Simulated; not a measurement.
# BN (F-43m): ε∞ along the axis against strain, fitted and tested on a withheld row

System: BN (F-43m), 1 B and 1 N in the cell. From the study “BN (F-43m): modes against biaxial strain in the (001) plane”.

Method: DFT PBE, scalar-relativistic, plane waves, PAW; PAW set soft_1. Settings shared by all rows: cutoff 420 eV, 12×12×12 k-mesh. Only the zone centre was solved, so an instability at another wavevector cannot show here.

Stress is positive in compression; energies are extrapolated to zero smearing, and E0 is that at rest; the axis is the normal of the plane; the edges not held and the atoms are relaxed in each cell.

Results; the value marked ? is withheld:

```
strain (%)  ε∞ along the axis
        -4             4.7580
        -3             4.7171
        -2                  ?
        -1             4.6456
         0             4.6150
         1             4.5878
         2             4.5639
         3             4.5434
         4             4.5262
```

Fit the rows given and predict the ε∞ along the axis at strain = -2 %.

**Law.** No simple law fixes how ε∞ follows the strain; it is smooth while the state stays the same, so a cubic is fitted. In symbols, ε∞ = c0 + c1 x + c2 x² + c3 x³, x in %.

**Fit.** Least squares on 8 rows gives c0 = 4.615, c1 = -0.028914, c2 = 0.0016937 and c3 = -3.8180e-6.

```
strain (%)  computed      fit  computed − fit
        -4    4.7580  4.75800         0.00000
        -3    4.7171  4.71709         0.00001
        -1    4.6456  4.64561        -0.00001
         0    4.6150  4.61500         0.00000
         1    4.5878  4.58778         0.00002
         2    4.5639  4.56392        -0.00002
         3    4.5434  4.54340         0.00000
         4    4.5262  4.52620         0.00000
```

At zero strain ε∞ changes by -0.627 % for each percent of strain.

**Prediction.** At strain = -2 % the law predicts 4.67963. The computed value is 4.6796, within one unit of its last digit of the prediction. The row lies between fitted rows, so this is an interpolation. The miss is of the size of the rounding of the printed values.

Measured cost of this study's runs, whether or not they are used above (PBE, BN, 2 atoms, k-mesh 12×12×12, cutoff 420 eV), all on 4 threads of Intel Xeon at 2.50GHz (Skylake/Cascade Lake), shared host:

| run | runs | wall time |
| --- | --- | --- |
| cell relaxation | 10 | 2.9 to 13 s each |
| DFPT phonons | 9 | 12 to 39 s each |

[Logs are printed without paths, hosts, clocks, repeated set-up lines and the standing remarks that a program may print on its own settings, such as how far it seeks lower states.]

[Hosts, paths, dates, database ids (printed as entryN), source tags and the programs' standing remarks are cut or masked in the printed files.]
